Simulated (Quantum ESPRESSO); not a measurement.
## B K ELNES/XANES of YB2 (P6/mmm) from DFT

Aim: the near-edge shape at the B K edge of YB2 (P6/mmm), and what the core hole does to it.

Program: Quantum ESPRESSO 7.5. Level of theory: X-ray absorption near-edge structure, plane-wave PAW LDA, one-electron final states by a Lanczos continued fraction. Results are calculated unless marked as measured.

Most raw output is cut from this account.

### Step 1. Set-up

The structure is hexagonal, space group P6/mmm (No. 191). The conventional cell has a = 3.304 Å, b = 3.304 Å, c = 3.846 Å, α = 90.00°, β = 90.00°, γ = 120.00°. Nearest to Y lie 12 B at 2.71 Å. B has 3 B at 1.91 Å and 6 Y at 2.71 Å nearest. Farther neighbours are not listed.

### Step 2. The field without a hole

The ground state comes first: it tells whether the system has a gap, which decides how the excited electron is treated.

scf.in reads:

```
&control
   calculation='scf', prefix='x', pseudo_dir='../pp', outdir='tmp', tprnfor=.true.
/
&system
   ibrav=0, nat=3, ntyp=3, nbnd=13
   ecutwfc=57, ecutrho=350
   occupations='smearing', smearing='mv', degauss=0.015
/
&electrons
   conv_thr=3.0e-08, electron_maxstep=120
   mixing_beta=0.5
/
ATOMIC_SPECIES
Y 1.0 Y.lda-spn-kjpaw.UPF
B3 1.0 B.lda-n-kjpaw.UPF
B 1.0 B.lda-n-kjpaw.UPF
CELL_PARAMETERS angstrom
  3.30420000 0.00000000 0.00000000
  -1.65210000 2.86152114 0.00000000
  0.00000000 0.00000000 3.84650000
ATOMIC_POSITIONS crystal
Y    0.00000000 0.00000000 0.00000000
B3   0.66666667 0.33333333 0.50000000
B    0.33333333 0.66666667 0.50000000
K_POINTS automatic
9 9 7 0 0 0
```

Y.lda-spn-kjpaw.ld1.in reads:

```
&input
   title='Y', zed=39., rel=1, iswitch=3, dft='PZ',
   config='[Kr] 5s2 5p0 4d1'
/
&inputp
   file_pseudopw='Y.lda-spn-kjpaw.UPF', author='',
   lpaw=.true.,
   pseudotype=3,
   lloc=-1,
   rcloc=1.6,
   which_augfun='PSQ',
   rmatch_augfun_nc=.true.,
   nlcc=.true.,
   new_core_ps=.true.,
   rcore=1.2,
   tm=.true.,
   lgipaw_reconstruction=.true., use_paw_as_gipaw=.true.
/
6
4S  1  0  2.00  0.00  1.20  1.40  0.0
5S  2  0  2.00  0.00  1.20  1.40  0.0
4P  2  1  6.00  0.00  1.30  1.60  0.0
5P  3  1  0.00  0.00  1.30  1.60  0.0
4D  3  2  1.00  0.00  1.20  1.80  0.0
4D  3  2  0.00  0.50  1.20  1.80  0.0
```

B.lda-n-kjpaw.ld1.in reads:

```
&input
   title='B', zed=5., rel=1, iswitch=3, dft='PZ',
   config='[He] 2s2 2p1'
/
&inputp
   file_pseudopw='B.lda-n-kjpaw.UPF', author='',
   lpaw=.true.,
   pseudotype=3,
   lloc=-1,
   rcloc=1.2,
   which_augfun='PSQ',
   rmatch_augfun_nc=.true.,
   nlcc=.true.,
   new_core_ps=.true.,
   rcore=0.9,
   tm=.true.,
   lgipaw_reconstruction=.true., use_paw_as_gipaw=.true.
/
4
2S  1  0  2.00  0.00  1.00  1.20  0.0
2S  1  0  0.00  3.00  1.00  1.20  0.0
2P  2  1  1.00  0.00  1.00  1.40  0.0
2P  2  1  0.00  1.50  1.00  1.40  0.0
```

On the command line:

```bash
OMP_NUM_THREADS=1 mpirun --oversubscribe --bind-to none -np 4 pw.x -nk 4 -in scf.in > scf.out
```

The job ended after 5 s (4 MPI ranks of Arm Neoverse V1, shared host; peak memory 0.09 GiB).

Absorbing atoms carry a label of their own (element plus a letter or digit), as the spectrum program needs them as separate species.

The mesh shows no gap, so the system is treated as a metal and the core electron is put at the Fermi level (neutral cell).

### Step 3. Spectrum without a core hole, B atom 2

Without a hole the spectrum is the empty density of states of the right symmetry on the absorber, weighted by matrix elements. It needs only the small cell and serves as the baseline.

The absorber has 3 B at 1.91 Å (trigonal planar, site symmetry -6m2).

xspectra.in reads:

```
&input_xspectra
   calculation='xanes_dipole', edge='K'
   prefix='x', outdir='tmp', xiabs=2, xe0=11.8115
   xonly_plot=.false., x_save_file='xanes.sav'
   xniter=3000, xcheck_conv=20, xerror=0.005
   xcoordcrys=.false., xepsilon(1)=1, xepsilon(2)=0, xepsilon(3)=0
/
&plot
   xnepoint=413, xemin=-10, xemax=45, terminator=.true., cut_occ_states=.true.
   xgamma=0.4
/
&pseudos
   filecore='../B.wfc'
/
&cut_occ
   cut_desmooth=0.1, cut_stepl=0.05, cut_stepu=0.05, cut_ierror=1e-5
/
10 10 8 0 0 0
```

On the command line:

```bash
OMP_NUM_THREADS=1 mpirun --oversubscribe --bind-to none -np 4 xspectra.x -nk 4 -in xspectra.in > xspectra.out
```

Wall time 1.8 min (4 MPI ranks); peak memory 0.11 GiB.

The B K spectrum, B atom 2, no core hole (energy from the energy zero of the input (xe0, at the border of filled and empty states); intensity scaled to a mean of 1 over the first 20 eV; the points at xe0, where the cut of filled states can leave a spike, are interpolated; polarised curves are means over the symmetry-equivalent atoms):

```csv
E (eV),isotropic,ε ⊥ c,ε ∥ c
-2.0,0.03,0.03,0.04
-1.5,0.04,0.03,0.05
-1.0,0.05,0.04,0.07
-0.5,0.08,0.06,0.12
0.0,0.18,0.12,0.28
0.5,0.25,0.17,0.42
1.0,0.22,0.14,0.39
1.5,0.21,0.14,0.35
2.0,0.28,0.18,0.47
2.5,0.43,0.28,0.73
3.0,0.52,0.37,0.81
3.5,0.53,0.45,0.68
4.0,0.54,0.51,0.59
4.5,0.54,0.55,0.53
5.0,0.62,0.61,0.62
5.5,0.69,0.67,0.74
6.0,0.76,0.73,0.81
6.5,0.86,0.79,1.01
7.0,1.03,0.90,1.28
7.5,1.32,1.03,1.90
8.0,1.35,1.00,2.06
8.5,1.30,0.95,2.00
9.0,1.51,1.10,2.31
9.5,1.34,1.12,1.79
10.0,1.29,1.31,1.25
10.5,1.56,1.72,1.24
11.0,1.78,1.99,1.37
11.5,1.76,1.91,1.47
12.0,1.77,1.94,1.41
12.5,1.97,2.31,1.30
13.0,1.51,1.79,0.95
13.5,1.36,1.63,0.81
14.0,1.52,1.95,0.66
14.5,1.43,1.89,0.52
15.0,1.35,1.78,0.50
15.5,1.55,2.02,0.62
16.0,1.34,1.70,0.63
16.5,1.09,1.32,0.62
17.0,0.93,1.07,0.64
17.5,0.80,0.88,0.63
18.0,0.65,0.68,0.60
18.5,0.59,0.56,0.64
19.0,0.59,0.49,0.79
19.5,0.57,0.48,0.76
20.0,0.54,0.44,0.73
20.5,0.50,0.41,0.67
21.0,0.51,0.42,0.70
21.5,0.58,0.47,0.81
22.0,0.66,0.52,0.94
22.5,0.76,0.68,0.94
23.0,0.94,0.82,1.17
23.5,0.99,0.83,1.29
24.0,0.92,0.77,1.23
24.5,1.07,0.92,1.37
25.0,1.22,1.16,1.35
25.5,1.05,0.97,1.20
26.0,0.90,0.81,1.07
26.5,0.78,0.72,0.90
27.0,0.61,0.59,0.64
27.5,0.55,0.53,0.58
28.0,0.59,0.62,0.54
28.5,0.62,0.67,0.54
29.0,0.76,0.85,0.60
29.5,0.81,0.92,0.60
30.0,0.81,0.91,0.62
30.5,0.69,0.69,0.69
31.0,0.60,0.49,0.83
31.5,0.67,0.48,1.04
32.0,0.65,0.49,0.96
```

Main maxima below 24 eV (height): 0.4 eV (0.25), 7.8 eV (1.38), 9.1 eV (1.52), 11.2 eV (1.82), 12.4 eV (1.99), 14.2 eV (1.56) and 15.5 eV (1.55). A K edge sees empty p states on the absorber.

### Step 4. Another broadening

The final state's lifetime shortens with energy, so measured features broaden above the edge; the saved Lanczos coefficients are redrawn with a width that grows.

xspectra_plot.in reads:

```
&input_xspectra
   calculation='xanes_dipole', edge='K'
   prefix='x', outdir='tmp', xiabs=2, xe0=11.8115
   xonly_plot=.true., x_save_file='xanes.sav'
   xniter=3000, xcheck_conv=20, xerror=0.005
   xcoordcrys=.false., xepsilon(1)=1, xepsilon(2)=0, xepsilon(3)=0
/
&plot
   xnepoint=413, xemin=-10, xemax=45, terminator=.true., cut_occ_states=.true.
   gamma_mode='variable', gamma_energy(1)=4, gamma_energy(2)=25, gamma_value(1)=0.3, gamma_value(2)=2.5
/
&pseudos
   filecore='../B.wfc'
/
&cut_occ
   cut_desmooth=0.1, cut_stepl=0.05, cut_stepu=0.05, cut_ierror=1e-5
/
10 10 8 0 0 0
```

On the command line:

```bash
OMP_NUM_THREADS=1 xspectra.x -in xspectra_plot.in > xspectra_plot.out
```

Elapsed: 15 s, on 1 MPI rank; peak memory 0.09 GiB.

With a Lorentzian half width 0.3 eV up to 4 eV, rising linearly to 2.5 eV at 25 eV, the maxima are 0.4 eV (0.29), 3.2 eV (0.58) and 11.8 eV (1.64).

### Step 5. Reference energy of the supercell

The photon energy needs a difference of total energies, so the cell and mesh of the coming hole run are first run without a hole.

scf.in reads:

```
&control
   calculation='scf', prefix='x', pseudo_dir='../pp', outdir='tmp', tprnfor=.true.
/
&system
   ibrav=0, nat=18, ntyp=2, nbnd=63
   ecutwfc=57, ecutrho=350
   occupations='smearing', smearing='mv', degauss=0.015
/
&electrons
   conv_thr=1.8e-07, electron_maxstep=120
   mixing_beta=0.5
/
ATOMIC_SPECIES
Y 1.0 Y.lda-spn-kjpaw.UPF
B 1.0 B.lda-n-kjpaw.UPF
CELL_PARAMETERS angstrom
  -4.95630000 2.86152114 0.00000000
  -4.95630000 -2.86152114 0.00000000
  0.00000000 0.00000000 7.69300000
ATOMIC_POSITIONS crystal
Y    0.00000000 0.00000000 0.00000000
Y    0.33333333 0.33333333 0.00000000
Y    0.00000000 0.00000000 0.50000000
Y    0.66666667 0.66666667 0.00000000
Y    0.33333333 0.33333333 0.50000000
Y    0.66666667 0.66666667 0.50000000
B    0.00000000 0.66666667 0.25000000
B    0.33333333 0.00000000 0.25000000
B    0.00000000 0.66666667 0.75000000
B    0.66666667 0.33333333 0.25000000
B    0.33333333 0.00000000 0.75000000
B    0.66666667 0.33333333 0.75000000
B    0.33333333 0.66666667 0.25000000
B    0.66666667 0.00000000 0.25000000
B    0.33333333 0.66666667 0.75000000
B    0.00000000 0.33333333 0.25000000
B    0.66666667 0.00000000 0.75000000
B    0.00000000 0.33333333 0.75000000
K_POINTS automatic
5 5 4 0 0 0
```

On the command line:

```bash
OMP_NUM_THREADS=1 mpirun --oversubscribe --bind-to none -np 4 pw.x -nk 4 -in scf.in > scf.out
```

It took 82 s on 4 MPI ranks; peak memory 0.38 GiB; 5.5 min of CPU time.

Reference energy: -560156.071 eV with the cores included.

### Step 6. The atom with a core hole

The frozen core must hold the hole, so the absorber gets a data set of its own.

B.lda-n-kjpaw-1sch.ld1.in reads:

```
&input
   title='B', zed=5., rel=1, iswitch=3, dft='PZ',
   config='1s1 2s2 2p1'
/
&inputp
   file_pseudopw='B.lda-n-kjpaw-1sch.UPF', author='',
   lpaw=.true.,
   pseudotype=3,
   lloc=-1,
   rcloc=1.2,
   which_augfun='PSQ',
   rmatch_augfun_nc=.true.,
   nlcc=.true.,
   new_core_ps=.true.,
   rcore=0.9,
   tm=.true.,
   zval=4,
   lgipaw_reconstruction=.true., use_paw_as_gipaw=.true.
/
4
2S  1  0  2.00  0.00  1.00  1.20  0.0
2S  1  0  0.00  3.00  1.00  1.20  0.0
2P  2  1  1.00  0.00  1.00  1.40  0.0
2P  2  1  0.00  1.50  1.00  1.40  0.0
```

On the command line:

```bash
ld1.x < B.lda-n-kjpaw-1sch.ld1.in > B.lda-n-kjpaw-1sch.ld1.out
```

Run time: 0.68 s. Hardware: 1 MPI rank; peak memory 0.12 GiB.

### Step 7. Supercell with XCH, B atom 2

The holes are 5.7 Å apart. The excited electron is kept in the cell, where it fills the lowest empty states and screens the hole.

Changes to scf.in since step 5:

```diff
@@ -4,3 +4,3 @@
 &system
-   ibrav=0, nat=18, ntyp=2, nbnd=63
+   ibrav=0, nat=18, ntyp=3, nbnd=64
    ecutwfc=57, ecutrho=350
@@ -14,2 +14,3 @@
 Y 1.0 Y.lda-spn-kjpaw.UPF
+B0 1.0 B.lda-n-kjpaw-1sch.UPF
 B 1.0 B.lda-n-kjpaw.UPF
@@ -26,3 +27,3 @@
 Y    0.66666667 0.66666667 0.50000000
-B    0.00000000 0.66666667 0.25000000
+B0   0.00000000 0.66666667 0.25000000
 B    0.33333333 0.00000000 0.25000000
```

On the command line:

```bash
OMP_NUM_THREADS=1 mpirun --oversubscribe --bind-to none -np 4 pw.x -nk 4 -in scf.in > scf.out
```

Run time: 99 s. Hardware: 4 MPI ranks; peak memory 0.36 GiB; 6.6 min of CPU time.

Energy with the hole: -559966.110 eV, cores included.

### Step 8. Spectrum with XCH, B atom 2

The Lanczos recursion gives the spectrum without computing empty bands; each polarisation needs a run of its own on the full k mesh. xe0 is set between filled and empty states, and states below it are cut, here at the Fermi level, which holds the excited electron. The file of filecore holds the core orbital, taken from the hole-free data set.

Changes to xspectra.in since step 3:

```diff
@@ -2,3 +2,3 @@
    calculation='xanes_dipole', edge='K'
-   prefix='x', outdir='tmp', xiabs=2, xe0=11.8115
+   prefix='x', outdir='tmp', xiabs=2, xe0=12.0213
    xonly_plot=.false., x_save_file='xanes.sav'
@@ -17,2 +17,2 @@
 /
-10 10 8 0 0 0
+6 6 4 0 0 0
```

xspectra_1.in, as its differences from xspectra.in of step 8:

```diff
@@ -5,3 +5,3 @@
    xniter=3000, xcheck_conv=20, xerror=0.005
-   xcoordcrys=.false., xepsilon(1)=1, xepsilon(2)=0, xepsilon(3)=0
+   xcoordcrys=.false., xepsilon(1)=0, xepsilon(2)=0, xepsilon(3)=1
 /
```

On the command line:

```bash
OMP_NUM_THREADS=1 mpirun --oversubscribe --bind-to none -np 4 xspectra.x -nk 4 -in xspectra.in > xspectra.out
```

Elapsed: 11 min, on 4 MPI ranks; peak memory 0.23 GiB; 43 min of CPU time.

The B K spectrum, B atom 2, excited-electron core hole (neutral cell) (energy from the energy zero of the input (xe0, at the border of filled and empty states); intensity scaled to a mean of 1 over the first 20 eV; the points at xe0, where the cut of filled states can leave a spike, are interpolated; polarised curves are means over the symmetry-equivalent atoms):

```
E (eV)  isotropic  ε ⊥ c  ε ∥ c
  -2.0       0.04   0.04   0.05
  -1.5       0.05   0.04   0.06
  -1.0       0.06   0.06   0.08
  -0.5       0.09   0.08   0.13
   0.0       0.19   0.14   0.27
   0.5       0.26   0.19   0.39
   1.0       0.30   0.22   0.47
   1.5       0.38   0.28   0.58
   2.0       0.66   0.45   1.08
   2.5       0.88   0.70   1.25
   3.0       0.91   0.91   0.91
   3.5       0.91   0.97   0.78
   4.0       1.01   1.10   0.84
   4.5       1.16   1.23   1.04
   5.0       1.40   1.35   1.51
   5.5       1.59   1.50   1.77
   6.0       1.80   1.64   2.11
   6.5       1.99   1.84   2.29
   7.0       1.97   1.93   2.06
   7.5       1.77   1.69   1.92
   8.0       1.64   1.65   1.62
   8.5       1.69   1.87   1.35
   9.0       1.66   2.01   0.94
   9.5       1.71   2.19   0.75
  10.0       1.56   1.93   0.83
  10.5       1.75   2.17   0.92
  11.0       1.41   1.64   0.94
  11.5       1.07   1.22   0.78
  12.0       1.02   1.14   0.78
  12.5       1.01   1.19   0.64
  13.0       0.92   1.13   0.51
  13.5       0.90   1.15   0.42
  14.0       0.75   0.95   0.37
  14.5       0.69   0.84   0.38
  15.0       0.65   0.75   0.43
  15.5       0.65   0.72   0.49
  16.0       0.64   0.69   0.54
  16.5       0.50   0.47   0.57
  17.0       0.43   0.37   0.56
  17.5       0.42   0.35   0.56
  18.0       0.40   0.30   0.58
  18.5       0.42   0.26   0.74
  19.0       0.44   0.27   0.77
  19.5       0.43   0.29   0.71
  20.0       0.42   0.31   0.65
  20.5       0.46   0.35   0.68
  21.0       0.52   0.37   0.81
  21.5       0.66   0.47   1.02
  22.0       0.79   0.70   0.97
  22.5       0.87   0.76   1.07
  23.0       0.87   0.79   1.03
  23.5       0.81   0.70   1.04
  24.0       0.84   0.78   0.96
  24.5       0.86   0.84   0.88
  25.0       0.73   0.69   0.80
  25.5       0.61   0.55   0.74
  26.0       0.47   0.43   0.56
  26.5       0.40   0.39   0.43
  27.0       0.38   0.39   0.36
  27.5       0.43   0.44   0.41
  28.0       0.47   0.50   0.40
  28.5       0.54   0.61   0.39
  29.0       0.62   0.68   0.49
  29.5       0.56   0.58   0.51
  30.0       0.50   0.46   0.58
  30.5       0.52   0.41   0.76
  31.0       0.56   0.41   0.85
  31.5       0.51   0.41   0.71
  32.0       0.49   0.44   0.60
```

Main maxima below 24 eV (height): 6.7 eV (2.05), 8.4 eV (1.70), 9.4 eV (1.73), 10.6 eV (1.76) and 22.8 eV (0.88). 

The total-energy difference is 189.96 eV. One term is added: -5.56 eV, since the hole is spin-paired here and a spin-polarised one costs that much less in the free atom (computed apart). The photon energy is then 184.40 eV. The functional leaves an error in such absolute values: in the free atom LDA prices this hole 2.2 eV below PBE (computed apart), and PBE is itself good to a few eV.

### Step 9. Another broadening

Changes to xspectra_plot.in since step 4:

```diff
@@ -2,3 +2,3 @@
    calculation='xanes_dipole', edge='K'
-   prefix='x', outdir='tmp', xiabs=2, xe0=11.8115
+   prefix='x', outdir='tmp', xiabs=2, xe0=12.0213
    xonly_plot=.true., x_save_file='xanes.sav'
@@ -17,2 +17,2 @@
 /
-10 10 8 0 0 0
+6 6 4 0 0 0
```

On the command line:

```bash
OMP_NUM_THREADS=1 xspectra.x -in xspectra_plot.in > xspectra_plot.out
```

It took 4.8 s on 1 MPI rank; peak memory 0.05 GiB.

With a Lorentzian half width 0.3 eV up to 4 eV, rising linearly to 2.5 eV at 25 eV, the maxima are 2.4 eV (0.93), 3.2 eV (0.94), 6.7 eV (1.90) and 23.1 eV (0.67).

### Step 10. Supercell with FCH, B atom 2

The holes are 5.7 Å apart. The excited electron is left out and a uniform background balances the charge.

Changed against the first core-hole run: core hole to FCH.

Changes to scf.in since step 7:

```diff
@@ -4,5 +4,6 @@
 &system
-   ibrav=0, nat=18, ntyp=3, nbnd=64
+   ibrav=0, nat=18, ntyp=3, nbnd=63
    ecutwfc=57, ecutrho=350
    occupations='smearing', smearing='mv', degauss=0.015
+   tot_charge=1
 /
```

On the command line:

```bash
OMP_NUM_THREADS=1 mpirun --oversubscribe --bind-to none -np 4 pw.x -nk 4 -in scf.in > scf.out
```

Wall time 97 s (4 MPI ranks); peak memory 0.39 GiB; 6.5 min of CPU time.

Energy with the hole: -559978.074 eV, cores included.

### Step 11. Spectrum with FCH, B atom 2

Changed against the first core-hole run: core hole to FCH.

Changes to xspectra.in since step 8:

```diff
@@ -2,3 +2,3 @@
    calculation='xanes_dipole', edge='K'
-   prefix='x', outdir='tmp', xiabs=2, xe0=12.0213
+   prefix='x', outdir='tmp', xiabs=2, xe0=11.9012
    xonly_plot=.false., x_save_file='xanes.sav'
```

On the command line:

```bash
OMP_NUM_THREADS=1 mpirun --oversubscribe --bind-to none -np 4 xspectra.x -nk 4 -in xspectra.in > xspectra.out
```

Wall time 11 min (4 MPI ranks); peak memory 0.23 GiB.

(Continued in part 2 of 2.)

[Logs are printed without paths, hosts, clocks, repeated set-up lines and the standing remarks that a program may print on its own settings, such as how far it seeks lower states.]

[Hosts, paths, dates, database ids (printed as entryN), source tags and the programs' standing remarks are cut or masked in the printed files.]

[Lists of maxima count a maximum above −3 eV only where it reaches 4 % of the highest in the window and stands out from its surroundings by 2 % of it (1.5 % where it reaches 55 %); shoulders and weaker maxima are passed over, and of the rest the first, up to two pre-edge ones and the few strongest are named.]
